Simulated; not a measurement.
# TiAl2O5 (Cmcm): V_Al-V_O, q = −1

Wanted: the geometry of V_Al-V_O at charge −1 in TiAl2O5 (Cmcm), and the states that it brings. We take a cell of 96 host atoms with 1 Al and 1 O taken out.

Calculated with an electronic-structure code; plane-wave PAW DFT, PBEsol; relaxation and single points of a defect supercell at fixed charge in a uniform background.

## Step 1: Starting point

The cell holds 94 atoms: 12 Ti, 23 Al and 59 O. Cell: a = 10.812 Å, b = 10.030 Å, c = 9.641 Å, α = 90.0°, β = 90.0°, γ = 111.1°. It derives from TiAl2O5 (space group Cmcm). Nearest the centre at fractional (0.484, 0.452, 0.586): O46 at 1.97 Å, O40 at 2.23 Å, O9 at 2.23 Å, Al53 at 2.24 Å, O45 at 2.36 Å, Ti49 at 2.69 Å, O41 at 2.88 Å, O59 at 2.98 Å. The cell carries charge −1.

Screening for the image-charge correction: ε∞ = (4.04, 4.01, 4.42), ε0 = (10.47, 9.50, 23.16), computed on the host (DFPT, PBEsol).

The cell's shortest repeat is 9.6 Å.

## Step 2: Geometry, PBEsol

Each atom starts 0.05 Å or so off its site in a random direction. Forces are taken at the zone centre alone. The cell holds 1 electron more than the neutral one, with a uniform background that keeps it neutral on the whole.

Input file qm1.relax/input.yaml:

```yaml
crystal:
  lattice:
    - [-10.81153327, 0.0, 0.0]
    - [3.60384442, -9.36046466, 0.0]
    - [0.0, 0.0, 9.64149422]
  atoms:
    - { symbol: Ti, position: [0.10503818, 0.31511455, 0.25] }
    - { symbol: Ti, position: [0.22829515, 0.18488545, 0.75] }
[... 2 atom lines left out ...]
    - { symbol: Al, position: [0.11974583, 0.3592375, 0.55614979] }
    - { symbol: Al, position: [0.2135875, 0.1407625, 0.44385021] }
[... 1 atom line left out ...]
    - { symbol: O, position: [0.27078353, 0.31235059, 0.93325666] }
    - { symbol: O, position: [0.27078353, 0.31235059, 0.56674334] }
    - { symbol: O, position: [0.0625498, 0.18764941, 0.43325666] }
[... 2 atom lines left out ...]
    - { symbol: O, position: [0.24526147, 0.2357844, 0.25] }
    - { symbol: O, position: [0.08807187, 0.2642156, 0.75] }
    - { symbol: O, position: [0.15177377, 0.4553213, 0.38239659] }
    - { symbol: O, position: [0.18155957, 0.0446787, 0.61760341] }
[... 1 atom line left out ...]
    - { symbol: Ti, position: [0.22829515, 0.68488545, 0.75] }
[... 3 atom lines left out ...]
    - { symbol: Al, position: [0.2135875, 0.6407625, 0.44385021] }
[... 5 atom lines left out ...]
    - { symbol: O, position: [0.18155957, 0.5446787, 0.88239659] }
[... 3 atom lines left out ...]
    - { symbol: O, position: [0.18155957, 0.5446787, 0.61760341] }
    - { symbol: Ti, position: [0.43837152, 0.31511455, 0.25] }
    - { symbol: Ti, position: [0.56162848, 0.18488545, 0.75] }
    - { symbol: Al, position: [0.45307917, 0.3592375, 0.94385021] }
[... 1 atom line left out ...]
    - { symbol: Al, position: [0.54692083, 0.1407625, 0.44385021] }
[... 1 atom line left out ...]
    - { symbol: O, position: [0.60411686, 0.31235059, 0.93325666] }
    - { symbol: O, position: [0.60411686, 0.31235059, 0.56674334] }
    - { symbol: O, position: [0.39588314, 0.18764941, 0.43325666] }
    - { symbol: O, position: [0.4851071, 0.4553213, 0.11760341] }
[... 1 atom line left out ...]
    - { symbol: O, position: [0.5785948, 0.2357844, 0.25] }
    - { symbol: O, position: [0.4214052, 0.2642156, 0.75] }
    - { symbol: O, position: [0.4851071, 0.4553213, 0.38239659] }
    - { symbol: O, position: [0.5148929, 0.0446787, 0.61760341] }
[... 1 atom line left out ...]
    - { symbol: Ti, position: [0.56162848, 0.68488545, 0.75] }
[... 2 atom lines left out ...]
    - { symbol: Al, position: [0.45307917, 0.8592375, 0.55614979] }
    - { symbol: Al, position: [0.54692083, 0.6407625, 0.44385021] }
[... 2 atom lines left out ...]
    - { symbol: O, position: [0.60411686, 0.81235059, 0.56674334] }
    - { symbol: O, position: [0.39588314, 0.68764941, 0.43325666] }
[... 1 atom line left out ...]
    - { symbol: O, position: [0.5148929, 0.5446787, 0.88239659] }
    - { symbol: O, position: [0.5785948, 0.7357844, 0.25] }
    - { symbol: O, position: [0.4214052, 0.7642156, 0.75] }
[... 5 atom lines left out ...]
    - { symbol: Al, position: [0.7864125, 0.3592375, 0.55614979] }
[... 4 atom lines left out ...]
    - { symbol: O, position: [0.72921647, 0.18764941, 0.43325666] }
[... 3 atom lines left out ...]
    - { symbol: O, position: [0.75473853, 0.2642156, 0.75] }
    - { symbol: O, position: [0.81844043, 0.4553213, 0.38239659] }
[... 2 atom lines left out ...]
    - { symbol: Ti, position: [0.89496182, 0.68488545, 0.75] }
[... 2 atom lines left out ...]
    - { symbol: Al, position: [0.7864125, 0.8592375, 0.55614979] }
    - { symbol: Al, position: [0.88025417, 0.6407625, 0.44385021] }
[... 3 atom lines left out ...]
    - { symbol: O, position: [0.72921647, 0.68764941, 0.43325666] }
[... 1 atom line left out ...]
    - { symbol: O, position: [0.84822623, 0.5446787, 0.88239659] }
[... 1 atom line left out ...]
    - { symbol: O, position: [0.75473853, 0.7642156, 0.75] }
[... 1 atom line left out ...]
    - { symbol: O, position: [0.84822623, 0.5446787, 0.61760341] }
  host:
    repeats: [3, 2, 1]
    atoms:
      - { symbol: Ti, position: [0.31511455, 0.6302291, 0.25] }
      - { symbol: Ti, position: [0.68488545, 0.3697709, 0.75] }
      # ... 14 more atoms of the perfect host
total_charge: -1
basis:
  ecutwfc: 420
  xc_grid: 2
hamiltonian:
  xc: pbesol
kpoints:
  mp_grid: { grid: [1, 1, 1] }
scf:
  occupations: { method: fixed }
  max_iter: 60
output:
  forces: true
  charged_corrections:
    epsilon: [4.04, 4.01, 4.42]
    static_epsilon: [10.47, 9.5, 23.16]
    defect_position: [0.483968, 0.451903, 0.586257]
relax:
  f_tol: 0.02
  max_steps: 80
  random_displacement: { amplitude: 0.05, seed: 6938 }
checkpoint:
  write: "../qm1.relax.run"
  compress: false
  write_wavefunctions: true
  write_every: 100000
```

Launch:

```sh
> dft run input.yaml --threads 4 --pin off --max-ram 6594MiB --backend cpu --events-out ev --progress --plain --runs-dir out
```

Numbers of over 12 decimals in the logs are rounded to 6 here.

Output:

```text
[... repeated set-up lines and file paths are left out, and long positions are rounded to six places ...]
Engine: dft, aarch64-unknown-linux-gnu
Pseudopotentials: kind: paw
Pseudopotential: Ti, paw, valence charge 12, recommended cutoff 420 eV (normal), Ti.paw
Pseudopotential: Al, paw, valence charge 3, recommended cutoff 420 eV (normal), Al.paw
Pseudopotential: O, paw, valence charge 6, recommended cutoff 420 eV (normal), O.paw
Functional definition: PBEsol
  exchange = pbesol_x
  correlation = pbesol_c
Crystal: 94 atoms, lattice volume = 975.729 Å³
Basis set: ecut = 420 eV, 19047 PW (Γ), exchange–correlation on 150×144×144 points (8 copies of the dense FFT grid, shifted against one another)
Bands: 378, of which v1, the nominal top of the filled ones, is band 284 counted from 1 (283 counted from 0)
Symmetry: 1 space group operations
k-points: 1
Non-local potential: Ti, projectors of the file, l = 0: 3, l = 1: 2, l = 2: 3, l = 3: 1
Non-local potential: Al, projectors of the file, l = 0: 2, l = 1: 2, l = 2: 1
Non-local potential: O, projectors of the file, l = 0: 2, l = 1: 2, l = 2: 1
PAW form: soft (Blöchl's): semilocal exchange-correlation on the pseudo side does not see the compensation charge
PAW frozen core: Ti, regenerated for the run's functional, and the local potential with it (the file was generated under x = pbe(κ = 0.804, μ = 0.219515), c = pbe(β = 0.066725))
PAW frozen core: Al, regenerated for the run's functional, and the local potential with it (the file was generated under x = pbe(κ = 0.804, μ = 0.219515), c = pbe(β = 0.066725))
PAW frozen core: O, regenerated for the run's functional, and the local potential with it (the file was generated under x = pbe(κ = 0.804, μ = 0.219515), c = pbe(β = 0.066725))
PAW one-centre angular grid: Ti, 590 points (default); XC on 64 Gauss nodes
PAW one-centre angular grid: Al, 110 points (default); XC on 64 Gauss nodes
PAW one-centre angular grid: O, 110 points (default); XC on 64 Gauss nodes
Initial density: superposition of atomic densities (neutral atoms scaled as one to the charged cell's electrons: chi_scale 0, normalization atom), corrected by the library's trained network
Initial wavefunctions: pseudopotential atomic-orbital guess
Functional: x = pbesol(κ = 0.804, μ = 0.123457), c = pbesol(β = 0.046)
SCF iter   1: F=—  HF=-74962.411279 eV  |F-HF|=—  |Δ(HF+E_count)|=         —  Δρ=1.84e-2  dr2=3.22e0  ethr=1.77e-3  ⟨swp⟩=5.0  Hψ=1152  notcnv=0  defer=92
preconditioner: auto → Resta (q_TF=auto, 2.493 Å⁻¹)  ε∞=5.3  [insulator: Δε(μ)=0.725 eV  Ē_g=12.506 eV  n_scr=250 (ndim 8)  ℏωp=25.8 eV  f_vac=0.060  ε∞_Penn≈5.3]
SCF iter   2: F=—  HF=-74961.909609 eV  |F-HF|=—  |Δ(HF+E_count)|=   5.02e-1  Δρ=4.51e-2  dr2=3.47e1  ethr=5.66e-4  ⟨swp⟩=2.0  Hψ=565  notcnv=0  defer=90  recentre
SCF iter   3: F=—  HF=-74962.147255 eV  |F-HF|=—  |Δ(HF+E_count)|=   2.38e-1  Δρ=1.35e-2  dr2=2.69e0  ethr=5.66e-4  ⟨swp⟩=3.0  Hψ=964  notcnv=0  defer=92
SCF iter   4: F=—  HF=-74961.952525 eV  |F-HF|=—  |Δ(HF+E_count)|=   1.95e-1  Δρ=1.07e-2  dr2=2.19e0  ethr=4.74e-4  ⟨swp⟩=2.0  Hψ=388  notcnv=0  defer=92
SCF iter   5: F=—  HF=-74961.735449 eV  |F-HF|=—  |Δ(HF+E_count)|=   2.17e-1  Δρ=7.40e-3  dr2=1.12e0  ethr=3.85e-4  ⟨swp⟩=3.0  Hψ=299  notcnv=0  defer=91
SCF iter   6: F=—  HF=-74961.624117 eV  |F-HF|=—  |Δ(HF+E_count)|=   1.11e-1  Δρ=5.12e-3  dr2=5.19e-1  ethr=1.97e-4  ⟨swp⟩=2.0  Hψ=390  notcnv=0  defer=91
SCF iter   7: F=—  HF=-74961.562137 eV  |F-HF|=—  |Δ(HF+E_count)|=   6.20e-2  Δρ=1.88e-3  dr2=2.57e-2  ethr=9.13e-5  ⟨swp⟩=3.0  Hψ=302  notcnv=0  defer=92
SCF iter   8: F=—  HF=-74961.567883 eV  |F-HF|=—  |Δ(HF+E_count)|=   5.75e-3  Δρ=2.94e-3  dr2=1.75e-1  ethr=4.53e-6  ⟨swp⟩=2.0  Hψ=660  notcnv=0  defer=92
SCF iter   9: F=—  HF=-74961.558246 eV  |F-HF|=—  |Δ(HF+E_count)|=   9.64e-3  Δρ=8.04e-4  dr2=6.70e-3  ethr=4.53e-6  ⟨swp⟩=3.0  Hψ=472  notcnv=0  defer=92
SCF iter  10: F=—  HF=-74961.608550 eV  |F-HF|=—  |Δ(HF+E_count)|=   5.03e-2  Δρ=3.74e-2  dr2=2.53e1  ethr=1.18e-6  ⟨swp⟩=3.0  Hψ=577  notcnv=0  defer=92
SCF iter  11: F=—  HF=-74961.567699 eV  |F-HF|=—  |Δ(HF+E_count)|=   4.09e-2  Δρ=2.71e-3  dr2=1.47e-1  ethr=1.18e-6  ⟨swp⟩=3.0  Hψ=667  notcnv=0  defer=92
SCF iter  12: F=—  HF=-74961.561901 eV  |F-HF|=—  |Δ(HF+E_count)|=   5.80e-3  Δρ=1.70e-3  dr2=5.03e-2  ethr=1.18e-6  ⟨swp⟩=2.0  Hψ=303  notcnv=0  defer=92
SCF iter  13: F=—  HF=-74961.563820 eV  |F-HF|=—  |Δ(HF+E_count)|=   1.92e-3  Δρ=2.17e-3  dr2=8.74e-2  ethr=1.18e-6  ⟨swp⟩=1.0  Hψ=386  notcnv=0  defer=92
SCF iter  14: F=—  HF=-74961.562048 eV  |F-HF|=—  |Δ(HF+E_count)|=   1.77e-3  Δρ=1.80e-3  dr2=5.75e-2  ethr=1.18e-6  ⟨swp⟩=2.0  Hψ=291  notcnv=0  defer=92
SCF iter  15: F=—  HF=-74961.561930 eV  |F-HF|=—  |Δ(HF+E_count)|=   1.17e-4  Δρ=1.78e-3  dr2=5.73e-2  ethr=1.18e-6  ⟨swp⟩=1.0  Hψ=288  notcnv=0  defer=92
SCF iter  16: F=—  HF=-74961.561032 eV  |F-HF|=—  |Δ(HF+E_count)|=   8.98e-4  Δρ=1.53e-3  dr2=4.19e-2  ethr=1.18e-6  ⟨swp⟩=2.0  Hψ=289  notcnv=0  defer=92
SCF iter  17: F=—  HF=-74961.560743 eV  |F-HF|=—  |Δ(HF+E_count)|=   2.89e-4  Δρ=1.43e-3  dr2=3.69e-2  ethr=1.18e-6  ⟨swp⟩=1.0  Hψ=288  notcnv=0  defer=92
SCF iter  18: F=—  HF=-74961.559756 eV  |F-HF|=—  |Δ(HF+E_count)|=   9.87e-4  Δρ=9.58e-4  dr2=1.64e-2  ethr=1.18e-6  ⟨swp⟩=2.0  Hψ=291  notcnv=0  defer=92
SCF iter  19: F=—  HF=-74961.559372 eV  |F-HF|=—  |Δ(HF+E_count)|=   3.83e-4  Δρ=6.37e-4  dr2=7.33e-3  ethr=1.18e-6  ⟨swp⟩=2.0  Hψ=290  notcnv=0  defer=92
SCF iter  20: F=—  HF=-74961.559351 eV  |F-HF|=—  |Δ(HF+E_count)|=   2.17e-5  Δρ=9.20e-4  dr2=1.44e-2  ethr=1.18e-6  ⟨swp⟩=2.0  Hψ=291  notcnv=0  defer=92
SCF iter  21: F=—  HF=-74961.559165 eV  |F-HF|=—  |Δ(HF+E_count)|=   1.86e-4  Δρ=2.24e-4  dr2=6.55e-4  ethr=1.18e-6  ⟨swp⟩=1.0  Hψ=288  notcnv=0  defer=92
SCF iter  22: F=—  HF=-74961.559166 eV  |F-HF|=—  |Δ(HF+E_count)|=   1.70e-6  Δρ=2.36e-4  dr2=8.70e-4  ethr=1.15e-7  ⟨swp⟩=1.0  Hψ=288  notcnv=0  defer=92
SCF iter  23: F=—  HF=-74961.559155 eV  |F-HF|=—  |Δ(HF+E_count)|=   1.18e-5  Δρ=2.90e-5  dr2=1.11e-5  ethr=1.15e-7  ⟨swp⟩=2.0  Hψ=289  notcnv=0  defer=92
SCF iter  24: F=—  HF=-74961.559158 eV  |F-HF|=—  |Δ(HF+E_count)|=   3.59e-6  Δρ=4.17e-5  dr2=2.75e-5  ethr=1.76e-9  ⟨swp⟩=4.0  Hψ=957  notcnv=0
SCF iter  25: F=-74961.559158 eV  HF=-74961.559159 eV  |F-HF|=1.19e-6  |Δ(HF+E_count)|=   9.58e-7  Δρ=1.13e-5  dr2=2.26e-6  ethr=1.76e-9  ⟨swp⟩=2.0  Hψ=1226  notcnv=0
SCF 1 converged in 25 iterations: F = -74961.559158 eV  dr2 = 2.26e-6
  greatest PAW one-centre occupation: 0.999 electrons in one spin orbital (limit 2), on the Ti atom at site 16 (counted from 0), in its partial waves of l = 0
relax step   1: F+E_penalty+E_count = -74961.55915802 eV  Δ(F+E_penalty+E_count) = +0.000e0 eV  max|allowed force component| = 5.293e0 eV/Å  Δτ_max = 0.0000 Å  (25 SCF iters, dr2 threshold 1.00e-5 eV, accepted)
[... the SCF cycles and remarks between the steps are left out from here to the last step ...]
relax step   2: F+E_penalty+E_count = -74965.84635418 eV  Δ(F+E_penalty+E_count) = -4.287e0 eV  max|allowed force component| = 3.258e0 eV/Å  Δτ_max = 0.1972 Å  (8 SCF iters, dr2 threshold 1.00e-4 eV, accepted)
relax step   3: F+E_penalty+E_count = -74967.76142455 eV  Δ(F+E_penalty+E_count) = -1.915e0 eV  max|allowed force component| = 1.168e0 eV/Å  Δτ_max = 0.2000 Å  (8 SCF iters, dr2 threshold 1.00e-4 eV, accepted)
relax step   4: F+E_penalty+E_count = -74967.77154975 eV  Δ(F+E_penalty+E_count) = -1.013e-2 eV  max|allowed force component| = 5.920e-1 eV/Å  Δτ_max = 0.2000 Å  (7 SCF iters, dr2 threshold 1.00e-4 eV, accepted)
relax step   5: F+E_penalty+E_count = -74968.04565125 eV  Δ(F+E_penalty+E_count) = -2.741e-1 eV  max|allowed force component| = 1.635e-1 eV/Å  Δτ_max = 0.1705 Å  (7 SCF iters, dr2 threshold 4.50e-5 eV, accepted)
relax step   6: F+E_penalty+E_count = -74968.05796798 eV  Δ(F+E_penalty+E_count) = -1.232e-2 eV  max|allowed force component| = 6.348e-2 eV/Å  Δτ_max = 0.0269 Å  (7 SCF iters, dr2 threshold 2.04e-6 eV, accepted)
relax step   7: F+E_penalty+E_count = -74968.05874518 eV  Δ(F+E_penalty+E_count) = -7.772e-4 eV  max|allowed force component| = 2.970e-2 eV/Å  Δτ_max = 0.0059 Å  (8 SCF iters, accepted)
SCF iter   1: F=—  HF=-74968.057215 eV  |F-HF|=—  |Δ(HF+E_count)|=         —  Δρ=1.63e-4  dr2=2.07e-4  ethr=3.65e-7  ⟨swp⟩=4.0  Hψ=698  notcnv=0  defer=92
SCF iter   2: F=—  HF=-74968.057217 eV  |F-HF|=—  |Δ(HF+E_count)|=   2.14e-6  Δρ=8.78e-5  dr2=5.79e-5  ethr=3.65e-8  ⟨swp⟩=2.0  Hψ=566  notcnv=0  defer=85
SCF iter   3: F=—  HF=-74968.058922 eV  |F-HF|=—  |Δ(HF+E_count)|=   1.71e-3  Δρ=5.83e-5  dr2=3.73e-5  ethr=1.02e-8  ⟨swp⟩=2.0  Hψ=565  notcnv=0  defer=85
SCF iter   4: F=—  HF=-74968.058916 eV  |F-HF|=—  |Δ(HF+E_count)|=   6.41e-6  Δρ=1.25e-5  dr2=1.55e-6  ethr=6.57e-9  ⟨swp⟩=2.0  Hψ=565  notcnv=0  defer=85
SCF iter   5: F=—  HF=-74968.058916 eV  |F-HF|=—  |Δ(HF+E_count)|=   1.48e-7  Δρ=5.80e-6  dr2=3.23e-7  ethr=2.72e-10  ⟨swp⟩=2.0  Hψ=565  notcnv=0  defer=85
SCF iter   6: F=-74968.058916 eV  HF=-74968.058916 eV  |F-HF|=3.21e-8  |Δ(HF+E_count)|=   4.13e-9  Δρ=2.53e-6  dr2=6.93e-8  ethr=1.76e-11  ⟨swp⟩=4.0  Hψ=1097  notcnv=0
SCF 8 converged in 6 iterations: F = -74968.058916 eV  dr2 = 6.93e-8
relax step   8: F+E_penalty+E_count = -74968.05891573 eV  Δ(F+E_penalty+E_count) = -1.706e-4 eV  max|allowed force component| = 3.445e-3 eV/Å  Δτ_max = 0.0024 Å  (6 SCF iters, accepted)
NSCF: frozen V_eff on 1 k-points
the band table was solved once a step of the walk had ended and its energy, with any forces and stress, was formed, with the checks that follow a solve (1705 applications of the Hamiltonian). They found nothing against the state; [...]
SCF converged after 6 iterations
Free energy (F): -74968.058916 eV
Harris-Foulkes:  -74968.058916 eV  (|F-HF|=3.21e-8)
Internal energy: -74968.058916 eV  (E = F + TS)
E sigma→0 (E₀):  -74968.058916 eV
Fermi energy:    6.749840 eV
--- Per-component energies (eV) ---
  E_band       = -2924.875036
  E_kinetic    = 14347.959853
  E_local      = -37724.719290  (includes V_loc(G=0)·N_el)
  E_nonlocal   = 3113.680641
  E_hartree    = 14654.246766
  E_xc         = -6443.406454
  E_vxc        = -7749.654070  (∫ρ·V_xc dr)
  E_paw        = -31714.420392  (= ΣΔE_a)
  E_vpaw       = -4220.782031  (= ΣTr[D̂ρ^β])
  E_aug_tail   = 0.148002  (compensation charges beyond the density's cutoff)
  E_ewald      = -31205.742838
  E_core_change = 4.194796  (= ΣΔE_core)
  E_smearing   = -0.000000  (= −TS)
  E_closure    = -0.000000  (closes the sum)
  E_deformation_potential = -16.678357  (in the stress; not in F)
  Σ components = -74968.058916   (vs F -74968.058916, Δ=0.00e0)
--- Forces (eV/Å), atoms counted from 1 ---
  atom   1  Ti     0.00112392     0.00199338     0.00020317
  atom   2  Ti     0.00188475     0.00141100    -0.00241021
  [... 6 atoms left out ...]
  atom   9  O     -0.00063378    -0.00017845    -0.00072340
  [... 30 atoms left out ...]
  atom  40  O      0.00081806     0.00117887    -0.00084234
  atom  41  O     -0.00071835    -0.00054055     0.00337978
  [... 3 atoms left out ...]
  atom  45  O     -0.00125731    -0.00042933     0.00057833
  atom  46  O     -0.00022418    -0.00089820    -0.00076718
  [... 2 atoms left out ...]
  atom  49  Ti    -0.00030152    -0.00113531    -0.00246199
  [... 3 atoms left out ...]
  atom  53  Al     0.00049881     0.00042821     0.00048581
  [... 3 atoms left out ...]
  atom  57  O     -0.00174955    -0.00050671    -0.00032299
  [... 1 atom left out ...]
  atom  59  O      0.00019273     0.00039840     0.00045706
  [... 28 atoms left out ...]
  atom  88  O      0.00083645     0.00051600    -0.00034996
  [... 6 atoms left out ...]
  max |Σ_I F_I| component: 8.13e-5 eV/Å
--- Charged-cell corrections in eV (Makov–Payne, q = -1.000 e, ε = [10.470, 9.500, 23.160]) ---
  F (periodic)     = -74968.058916  (uncorrected; the corrections below are reported, never added to it)
  E_corr1          = +0.145203  (monopole, q²α_M/2ε̄L, of the cell on which ε is isotropic)
  F Makov-Payne    = -74967.913713  (F + E_corr1; no measured alignment; for a localised charge, not one spread in a band: unchecked)
  no potential alignment in this run, which stands beside a crystal: run the host's input off dft write-host-input, and read the two finished runs by dft place-levels (neither reads a slab, a wire or a sheet, whose cell leaves a vacuum)
--- Band table (eV) ---
  k-point 0: bands = ["-49.9179", "-49.6852", "-49.5738", "-49.5688", [... 370 left out ...] "17.0630", "17.3112", "17.3349", "17.4633"]
--- Relaxed structure (8 steps of the walk, 8 accepted, 0 SCFs on fresh bases) ---
  F+E_penalty+E_count = -74968.05891573 eV   max|allowed force component| = 3.445e-3 eV/Å
  atoms:
    - { symbol: Ti, position: [0.105736, 0.313508, 0.250525] }
    - { symbol: Ti, position: [0.235979, 0.192989, 0.742729] }
    [... 6 atoms left out ...]
    - { symbol: O, position: [0.260104, 0.301410, 0.572208] }
    [... 30 atoms left out ...]
    - { symbol: O, position: [0.608087, 0.299701, 0.574178] }
    - { symbol: O, position: [0.391435, 0.166534, 0.405169] }
    [... 3 atoms left out ...]
    - { symbol: O, position: [0.418335, 0.252085, 0.773936] }
    - { symbol: O, position: [0.488756, 0.461117, 0.382355] }
    [... 2 atoms left out ...]
    - { symbol: Ti, position: [0.569408, 0.707971, 0.770683] }
    [... 3 atoms left out ...]
    - { symbol: Al, position: [0.547819, 0.642860, 0.419382] }
    [... 3 atoms left out ...]
    - { symbol: O, position: [0.395226, 0.683534, 0.431669] }
    [... 1 atom left out ...]
    - { symbol: O, position: [0.515744, 0.545614, 0.861447] }
    [... 28 atoms left out ...]
    - { symbol: O, position: [0.728786, 0.684309, 0.430799] }
    [... 6 atoms left out ...]
```

Run time: 81 s. Hardware: 4 threads of Arm Neoverse V2, shared host; peak memory 1.4 GiB.

Step by step:

```tsv
step	energy less that of the first step (eV)	largest force component (eV/Å)
1	0.0000	5.2932
2	-4.2872	3.2582
3	-6.2023	1.1680
4	-6.2124	0.5920
5	-6.4865	0.1635
6	-6.4988	0.0635
7	-6.4996	0.0297
8	-6.4998	0.0034
```

The atoms that moved most (Å, from the sites as typed, ahead of the random displacement, the mean shift of all atoms taken out):

```tsv
atom	dx	dy	dz	length
O41	-0.022	0.195	-0.272	0.335
Ti49	0.005	-0.219	0.199	0.296
O56	-0.006	0.279	0.059	0.285
O45	-0.005	0.111	0.230	0.255
Al53	0.004	-0.022	-0.237	0.238
O59	0.000	-0.012	-0.203	0.203
O40	-0.083	0.116	0.071	0.159
O9	0.082	0.100	0.052	0.139
```

The largest force component ends at 0.0034 eV/Å, within the tolerance of 0.02 eV/Å. The energy fell by 6.50 eV, counted from the randomly displaced start.

Neighbours of the ideal centre at the end:

```tsv
atom	distance (Å)
O46	1.968
O9	2.351
O40	2.370
Al53	2.405
O45	2.602
O59	2.794
Ti49	2.984
O56	3.095
```

[end of part 1 of 2]

[Logs are printed without paths, hosts, clocks, repeated set-up lines and the standing remarks that a program may print on its own settings, such as how far it seeks lower states.]

[Hosts, paths, dates, database ids (printed as entryN), source tags and the programs' standing remarks are cut or masked in the printed files.]

[A defect's name tells the site on which it was built; relaxed atoms can leave that site.]

[For some hosts the program warned that the k-mesh of the response run may be too coarse for force constants and the static dielectric constant; such warnings are not shown here.]
